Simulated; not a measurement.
# ScS (Fm-3m): from the cell to its phonons, part 2 of 3

Task: relax ScS (Fm-3m), then find its harmonic phonons.

DFT PBEsol, scalar-relativistic, plane waves, PAW.

So far: The structure; Bringing the structure to rest. The relaxed cell has a = 5.146 Å (conventional setting).

The database entry behind the starting cell differs from later determinations by our own check (about 0.5 % short, Sc-poor sample), so it need not match the best structure at ambient conditions.

### 3. Tight relaxation

Phonons need a cell at rest on their own settings, so the relaxation is repeated with tight tolerances on forces and stress on the k mesh and occupations of the first response run.

input.yaml reads:

```yaml
crystal:
  lattice:
    - [0.0, 2.5731839579, 2.5731839579]
    - [2.5731839579, 0.0, 2.5731839579]
    - [2.5731839579, 2.5731839579, 0.0]
  atoms:
    - { symbol: Sc, position: [0.5, 0.5, 0.5] }
    - { symbol: S, position: [0.0, 0.0, 0.0] }
kpoints:
  mp_grid: { grid: [12, 12, 12] }
hamiltonian:
  xc: pbesol
scf:
  occupations: { method: methfessel_paxton, width: 0.15 }
output:
  forces: true
  stress: true
  eigenvalues: true
  write_density: true
  write_potential: true
  elf: true
  volumetric_format: npy
relax:
  adjacent_minimum: "off"
  f_tol: 0.001
  max_steps: 60
  cell: { stress_tol: 0.01 }
```

On the command line:

```console
$ dft run input.yaml --threads 4 --pin off --max-ram 7168MiB --backend cpu --events-out ev --progress --plain --runs-dir out
```

Numbers of over 12 decimals in the logs are rounded to 6 here.

What it wrote:

```text
[...]
Crystal: 2 atoms, lattice volume = 34.076 Å³
Basis set: ecut = 420 eV, 645 PW (Γ), exchange–correlation on 50×50×50 points (8 copies of the dense FFT grid, shifted against one another)
Bands: 13, of which v1, the nominal top of the filled ones, is band 9 counted from 1 (8 counted from 0)
Symmetry: 48 space group operations
[...]
k-points: 72 of 1728
[...]
k-point 71: bands = [... 5 lower, 6.7170, 6.7170, 7.0771, 13.3342, 13.3342, 14.4990, 14.9161, 14.9593, ... 4 higher]
--- Relaxed structure (2 steps of the walk, 2 accepted, 1 SCFs on fresh bases) ---
[...]
cell:  # Å, volume = 34.0674 Å³
    - [0, 2.572980, 2.572980]
    - [2.572980, 0, 2.572980]
    - [2.572980, 2.572980, 0]
  atoms:
    - { symbol: Sc, position: [0.500000, 0.500000, 0.500000] }
    - { symbol: S, position: [0, 0, 0] }
[key lines of the parts left out:]
SCF converged after 6 iterations
Free energy (F): -3000.283868 eV
Fermi energy:    12.531463 eV
P = ⅓ Tr σ = 0.0017 GPa (0.017 kbar)
```

Wall time 1.7 s (4 threads of Intel Xeon Platinum 8375C at 2.90GHz (Ice Lake), shared host); peak memory 0.43 GiB.

Little changed from the start: no atom moved by 0.005 Å and no cell edge by 0.1 %.

Numbers from this step:

- pressure: 0.001713 GPa
- volume per atom: 17.03 Å³

Valence density in the ac plane of the conventional cell at fractional y = 0.000, with atoms of Sc and S within 0.2 Å of it. It is the smooth field of the valence electrons, not physical close to the nuclei.

Ten even steps from '0' (0.1 e/Å³) to '9' (7.1 e/Å³), each cell a mean:
```
01000278510011
11000023100001
00000000000000
00000000000000
21000011000002
84000110100027
96100100100039
63000111100015
10000000000000
00000000000000
00000000000000
11000145200011
01000389610010
```
Columns run along a (5.1 Å), rows up along c (5.1 Å), edges of the conventional cell, whose origin can differ from the input's. Atoms in or near the plane, at fractional coordinates: Sc at (0.50, 0.00), Sc at (0.00, 0.50), S at (0.00, 0.00), S at (0.50, 0.50).

ELF in the ac plane of the conventional cell at fractional y = 0.000, with atoms of Sc and S within 0.2 Å of it. It is the smooth field of the valence electrons, not physical close to the nuclei.

Values, 13 rows by 14 columns, each cell a mean:
```
0.30 0.68 0.82 0.47 0.20 0.60 0.55 0.46 0.67 0.36 0.25 0.73 0.78 0.43
0.78 0.83 0.76 0.40 0.12 0.33 0.57 0.61 0.47 0.16 0.22 0.64 0.81 0.79
0.66 0.62 0.48 0.24 0.13 0.14 0.19 0.20 0.16 0.13 0.18 0.39 0.57 0.65
0.20 0.18 0.14 0.17 0.35 0.53 0.60 0.61 0.58 0.45 0.24 0.15 0.16 0.19
0.56 0.42 0.16 0.21 0.63 0.81 0.81 0.79 0.82 0.74 0.39 0.11 0.28 0.53
0.48 0.66 0.35 0.25 0.73 0.80 0.49 0.34 0.68 0.81 0.47 0.19 0.60 0.60
0.26 0.64 0.40 0.25 0.74 0.75 0.27 0.12 0.58 0.82 0.48 0.22 0.63 0.42
0.64 0.64 0.26 0.24 0.70 0.82 0.66 0.59 0.78 0.80 0.44 0.16 0.50 0.65
0.36 0.23 0.10 0.20 0.54 0.75 0.80 0.81 0.79 0.66 0.32 0.11 0.17 0.33
0.34 0.32 0.26 0.19 0.24 0.34 0.38 0.38 0.36 0.28 0.19 0.21 0.29 0.33
0.79 0.76 0.63 0.32 0.11 0.14 0.27 0.31 0.21 0.10 0.18 0.50 0.72 0.78
0.62 0.78 0.79 0.44 0.14 0.48 0.67 0.65 0.61 0.26 0.23 0.70 0.83 0.70
0.13 0.58 0.82 0.48 0.22 0.63 0.45 0.27 0.63 0.40 0.25 0.74 0.76 0.29
```
Columns run along a (5.1 Å), rows up along c (5.1 Å), edges of the conventional cell, whose origin can differ from the input's. Atoms in or near the plane, at fractional coordinates: Sc at (0.50, 0.00), Sc at (0.00, 0.50), S at (0.00, 0.00), S at (0.50, 0.50).

Electrostatic potential energy in the ac plane of the conventional cell at fractional y = 0.000, with atoms of Sc and S within 0.2 Å of it. With pseudopotentials it is smooth inside the atoms' cores, unlike the true potential.

Ten even steps from '0' (-56 eV) to '9' (13 eV), each cell a mean:
```
44798510379854
57999755689986
99999988999999
89999999999998
57899866799976
03798544479851
02698545479840
25799644589863
78999987899987
99999999999999
88999877899998
45898632589974
54798400279854
```
Columns run along a (5.1 Å; values clipped at the 3rd and 97th percentile), rows up along c (5.1 Å), edges of the conventional cell, whose origin can differ from the input's. Atoms in or near the plane, at fractional coordinates: Sc at (0.50, 0.00), Sc at (0.00, 0.50), S at (0.00, 0.00), S at (0.50, 0.50).

The forces vanish by symmetry and the pressure is 0.002 GPa, within the tolerances set. The cell now holds 17.03 Å³/atom.

### 4. Zone-centre response

The zone centre comes first: it holds the modes that light can see, as far as symmetry allows. No field response is asked, since the mesh shows no gap.

input.yaml, the sections that differ from step 3:

```yaml
crystal:
  lattice:
    - [0.0, 2.5729795901, 2.5729795901]
    - [2.5729795901, 0.0, 2.5729795901]
    - [2.5729795901, 2.5729795901, 0.0]
  atoms:
    - { symbol: Sc, position: [0.5, 0.5, 0.5] }
    - { symbol: S, position: [0.0, 0.0, 0.0] }
output:
  eigenvalues: true
phonons:
  method: dfpt
# kpoints, hamiltonian, scf: as in step 3
# relax: removed
```

What it wrote:

```text
[...]
Crystal: 2 atoms, lattice volume = 34.067 Å³
Basis set: ecut = 420 eV, 645 PW (Γ), exchange–correlation on 50×50×50 points (8 copies of the dense FFT grid, shifted against one another)
Bands: 13, of which v1, the nominal top of the filled ones, is band 9 counted from 1 (8 counted from 0)
Symmetry: 48 space group operations
k-points: 163 of 1728 (irreducible under 8 space group operations, time reversal used)
[...]
SCF iter   1: F=—  HF=-3000.287405 eV  |F-HF|=—  |Δ(HF+E_count)|=         —  Δρ=4.32e-3  dr2=8.25e-3  ethr=1.77e-3  ⟨swp⟩=6.1  Hψ=25010  notcnv=0
[...]
SCF iter   7: F=-3000.283868 eV  HF=-3000.283868 eV  |F-HF|=4.55e-13  |Δ(HF+E_count)|=  7.64e-11  S|Δr|=    0.00e0  Δρ=6.21e-8  dr2=7.53e-13  ethr=1.00e-12  ⟨swp⟩=6.7  Hψ=13894  notcnv=0
SCF 1 converged in 7 iterations: F = -3000.283868 eV  dr2 = 7.53e-13
[...]
DFPT response loops at Γ: preconditioner auto → Kerker (q_TF=auto, 2.430 Å⁻¹) (partly filled bands, converged f_vac=0.000); β = 1.00, the filter's whole step (`scf.mixing.beta` (0.50) is not read by the response loops under this deck's `scf.mixing.preconditioner`; to damp them name `kerker` or `kerker_dos`, under which they read `scf.mixing.beta`, and type it under 1.00, their step now; both keys bind the ground state too); Broyden in place of MSR1
SCF converged after 7 iterations
[...]
Free energy (F): -3000.283868 eV
[...]
Internal energy: -3000.286499 eV  (E = F + TS)
E sigma→0 (E₀):  -3000.284526 eV
Entropy (-TS):   0.002631 eV (1.315 meV/atom)
Fermi energy:    12.531463 eV
[...]
--- Band table (eV; the first three rows and the last of 163) ---
  k-point 0: bands = [... 5 lower, 9.5897, 9.5897, 9.5897, 12.1744, 12.1744, 12.1744, 12.7002, 12.7002, ... 4 higher]
  k-point 1: bands = [... 5 lower, 9.0745, 9.3270, 9.3270, 12.3078, 12.3078, 12.3345, 13.0433, 13.0433, ... 4 higher]
  k-point 2: bands = [... 5 lower, 8.0023, 8.7913, 8.7913, 12.5822, 12.6223, 12.6223, 13.8850, 13.8850, ... 4 higher]
  k-point 162: bands = [... 5 lower, 6.7170, 6.7170, 7.0771, 13.3342, 13.3342, 14.4990, 14.9161, 14.9593, ... 4 higher]
--- Phonons (Γ-DFPT): 2 representative perturbations + reference, on 163 of 1728 k-points (Σ response iterations 6) ---
  k mesh reduced under 8 symmetry operations, with k and −k counted as one. Each operation leaves every solved perturbation unchanged. A smaller set is not used because it would not reduce the number of displacements times k-points to solve
  ASR residual: 3.458e-5 → 0.000e0 eV/Å²; symmetrization residual: 7.869e-7 eV/Å²
  ASR residual per site (eV/Å²): 2.04e-6 3.46e-5
  Γ frequencies (cm⁻¹): 0.00 0.00 0.00 326.37 326.37 326.37
  non-analytic LO–TO correction: not included (Born effective charges unavailable; polar crystals: no LO–TO splitting at Γ)
```

Elapsed: 4.7 s, on 4 threads; peak memory 0.62 GiB; 16 s of CPU time.

Numbers from this step:

```
sum-rule residual before enforcement                    : 3.46e-5 eV/Å²
point group                                             : m-3m
highest optical mode at the zone centre (no LO-TO term) : 326.4 cm⁻¹
lowest optical zone-centre mode                         : 326.4 cm⁻¹
```

Patterns of degenerate modes are one choice out of their space. The modes at Γ (shares of kinetic energy by element, %):

| mode | frequency (cm⁻¹) | symmetry | Sc % | S % |
| --- | --- | --- | --- | --- |
| 1 | 0.0 | acoustic | 58 | 42 |
| 2 | 0.0 | acoustic | 58 | 42 |
| 3 | 0.0 | acoustic | 58 | 42 |
| 4 | 326.4 | T1u | 42 | 58 |
| 5 | 326.4 | T1u | 42 | 58 |
| 6 | 326.4 | T1u | 42 | 58 |

Displacements in mode 4 (326.4 cm⁻¹), the largest set to 1:
```
Sc1  0.00 -0.71  0.00
S2   0.00  1.00  0.00
```

Before it was imposed, the acoustic sum rule was missed by 3.5e-5 eV/Å². Small misses are needed for a sound result but don't prove that mesh and cutoff are converged. The lowest optical mode is real, 326 cm⁻¹.

### 5. Response at finite wavevector

Stability and thermal properties need the whole zone. Linear response on a 4×4×4 q mesh gives force constants as far as a supercell of that size would.

Changes to input.yaml since step 4:

```diff
@@ -18 +18,8 @@
   method: dfpt
+  qmesh: [4, 4, 4]
+  temperatures: { t_max: 1000, t_step: 50 }
+  qpath:
+    path:
+      - [[0.0, 0.0, 0.0], [0.5, 0.0, 0.5], [0.625, 0.25, 0.625]]
+      - [[0.375, 0.375, 0.75], [0.0, 0.0, 0.0], [0.5, 0.5, 0.5], [0.5, 0.25, 0.75], [0.5, 0.0, 0.5]]
+    npoints: 10
```

What it wrote:

```text
[...]
Crystal: 2 atoms, lattice volume = 34.067 Å³
Basis set: ecut = 420 eV, 645 PW (Γ), exchange–correlation on 50×50×50 points (8 copies of the dense FFT grid, shifted against one another)
Bands: 13, of which v1, the nominal top of the filled ones, is band 9 counted from 1 (8 counted from 0)
Symmetry: 48 space group operations
k-points: 72 of 1728
[...]
SCF iter   1: F=—  HF=-3000.287466 eV  |F-HF|=—  |Δ(HF+E_count)|=         —  Δρ=4.21e-3  dr2=7.76e-3  ethr=1.77e-3  ⟨swp⟩=5.9  Hψ=11007  notcnv=0
[...]
SCF iter   8: F=-3000.283868 eV  HF=-3000.283868 eV  |F-HF|=9.09e-13  |Δ(HF+E_count)|=  4.55e-12  S|Δr|=    0.00e0  Δρ=3.60e-8  dr2=5.64e-13  ethr=1.00e-12  ⟨swp⟩=7.9  Hψ=5215  notcnv=0
SCF 1 converged in 8 iterations: F = -3000.283868 eV  dr2 = 5.64e-13
[...]
phonons: the bands overlap, so this run is a metal and interpolates without the dipole-dipole term. If the crystal is really an insulator or semiconductor, its LO-TO splitting is missing
NSCF: frozen V_eff on 72 k-points
[...]
DFPT response loops at q = (0, 0, 0) (fractional): preconditioner auto → Kerker (q_TF=auto, 2.430 Å⁻¹) (partly filled bands, converged f_vac=0.000); β = 1.00, the filter's whole step (`scf.mixing.beta` (0.50) is not read by the response loops under this deck's `scf.mixing.preconditioner`; to damp them name `kerker` or `kerker_dos`, under which they read `scf.mixing.beta`, and type it under 1.00, their step now; both keys bind the ground state too); Broyden in place of MSR1
[...]
SCF converged after 8 iterations
[...]
Free energy (F): -3000.283868 eV
[...]
Internal energy: -3000.286499 eV  (E = F + TS)
E sigma→0 (E₀):  -3000.284526 eV
Entropy (-TS):   0.002631 eV (1.315 meV/atom)
Fermi energy:    12.531463 eV
[...]
--- Band table (eV; the first three rows and the last of 72) ---
  k-point 0: bands = [... 5 lower, 9.5897, 9.5897, 9.5897, 12.1744, 12.1744, 12.1744, 12.7002, 12.7002, ... 4 higher]
  k-point 1: bands = [... 5 lower, 9.0745, 9.3270, 9.3270, 12.3078, 12.3078, 12.3345, 13.0433, 13.0433, ... 4 higher]
  k-point 2: bands = [... 5 lower, 8.0023, 8.7913, 8.7913, 12.5822, 12.6223, 12.6223, 13.8850, 13.8850, ... 4 higher]
  k-point 71: bands = [... 5 lower, 6.7170, 6.7170, 7.0771, 13.3342, 13.3342, 14.4990, 14.9161, 14.9593, ... 4 higher]
--- Phonons (Γ-DFPT): 2 representative perturbations + reference (Σ response iterations 6) ---
  ASR residual: 2.983e-5 → 0.000e0 eV/Å²; symmetrization residual: 5.519e-7 eV/Å²
  ASR residual per site (eV/Å²): 1.64e-5 2.98e-5
  Γ frequencies (cm⁻¹): 0.00 0.00 0.00 326.37 326.37 326.37
--- Phonons (arbitrary-q DFPT): 8 irreducible q on the 4×4×4 mesh ---
  q = [0.0000, 0.0000, 0.0000] (star 1, of the zone-centre solve; hermiticity 1.51e-7, symmetrization 9.80e-14): -0.00 -0.00 0.00 326.37 326.37 326.37
  q = [0.0000, 0.0000, 0.2500] (star 8, 2 solved perturbations on 936 of 1728 k-point pairs; hermiticity 3.90e-7, symmetrization 4.66e-13): 126.89 126.89 158.87 316.46 316.46 319.65
[...]
q = [0.0000, 0.2500, 0.2500] (star 6, 4 solved perturbations in 1608 linear systems a pass and spin channel, the states on 510 of 1728 k-point pairs; hermiticity 4.71e-7, symmetrization 1.25e-13): 92.62 92.62 189.68 301.07 329.30 329.30
[...]
sum rule: each row above includes the acoustic sum rule's correction from the zone centre's row sums; it moved no ω² by more than (0.50 cm⁻¹)²
  mesh force constants: q→R imaginary residual 4.84e-18; ASR residual 2.983e-5 → 0.000e0 eV/Å²; symmetrization residual 3.553e-15 eV/Å²
  interpolated dispersion: 62 rows × 6 modes
  density of states and harmonic sums: on the 24×24×24 q-mesh, interpolated from the force constants of a 4×4×4 supercell (no non-analytic term)
  largest difference from the sums on the solved wave vectors: F 1.07e-2 eV, S 1.48e-5 and C_V 4.02e-6 eV/K
  zero-point energy: 0.085398 eV/cell   skipped modes (ω ≤ 0): 3   left out of the sums: 3.62e-5 of the cell's modes: C_V's classical limit lies that fraction below 3 k_B per atom; for a crystal, a wire or a layer, F and S can be off by more, and a phonons.interpolated_qmesh denser along its periods is the remedy for the sampling
```

Wall time 2 min (4 threads); peak memory 2.2 GiB; 7.6 min of CPU time.

This step gave:

```yaml
sum_rule_residual_before_enforcement: 2.98e-5 eV/Å²
lowest_frequency_on_the_path: 0 cm⁻¹
highest_frequency_on_the_path_or_at_a_solved_wavevector: 337.9 cm⁻¹
mean_frequency: 229.6 cm⁻¹
debye_temperature_second_moment: 458 K
logarithmic_mean_frequency: 210.2 cm⁻¹
lowest_mode_on_the_q_mesh_acoustic_modes_at_gamma_apart: 92.62 cm⁻¹
zero_point_energy_per_atom: 42.7 meV
heat_capacity_at_300_k: 22.31 J/(mol atoms K)
vibrational_entropy_at_300_k: 26.13 J/(mol atoms K)
edges_of_the_widest_gap_between_branches_on_path_and_mesh: 193.8, 285.5 cm⁻¹
```

Frequencies (cm⁻¹) solved at each irreducible wavevector; negative means imaginary. Frequencies by wavevector, by row:

| q in reciprocal lattice units | star | mode 1 | mode 2 | mode 3 | mode 4 | mode 5 | mode 6 |
| --- | --- | --- | --- | --- | --- | --- | --- |
| 0 0 0 | 1 | 0 | 0 | 0 | 326.4 | 326.4 | 326.4 |
| 0 0 0.25 | 8 | 126.9 | 126.9 | 158.9 | 316.5 | 316.5 | 319.6 |
| 0 0 -0.5 | 4 | 140.8 | 193.8 | 193.8 | 285.5 | 285.5 | 324.1 |
| 0 0.25 0.25 | 6 | 92.6 | 92.6 | 189.7 | 301.1 | 329.3 | 329.3 |
| 0 0.25 -0.5 | 24 | 126.6 | 151.6 | 159.5 | 315.2 | 316.7 | 325.5 |
| 0 0.25 -0.25 | 12 | 120.9 | 167.9 | 180.3 | 286.2 | 309.1 | 329.6 |
| 0 -0.5 -0.5 | 3 | 115.5 | 115.5 | 124.9 | 325.2 | 325.2 | 337.9 |
| 0.25 -0.5 -0.25 | 6 | 128.8 | 128.8 | 148.4 | 295.8 | 331 | 331 |

(Continued in part 3 of 3.)

[Logs are printed without paths, hosts, clocks, repeated set-up lines and the standing remarks that a program may print on its own settings, such as how far it seeks lower states.]

[Hosts, paths, dates, database ids (printed as entryN), source tags and the programs' standing remarks are cut or masked in the printed files.]
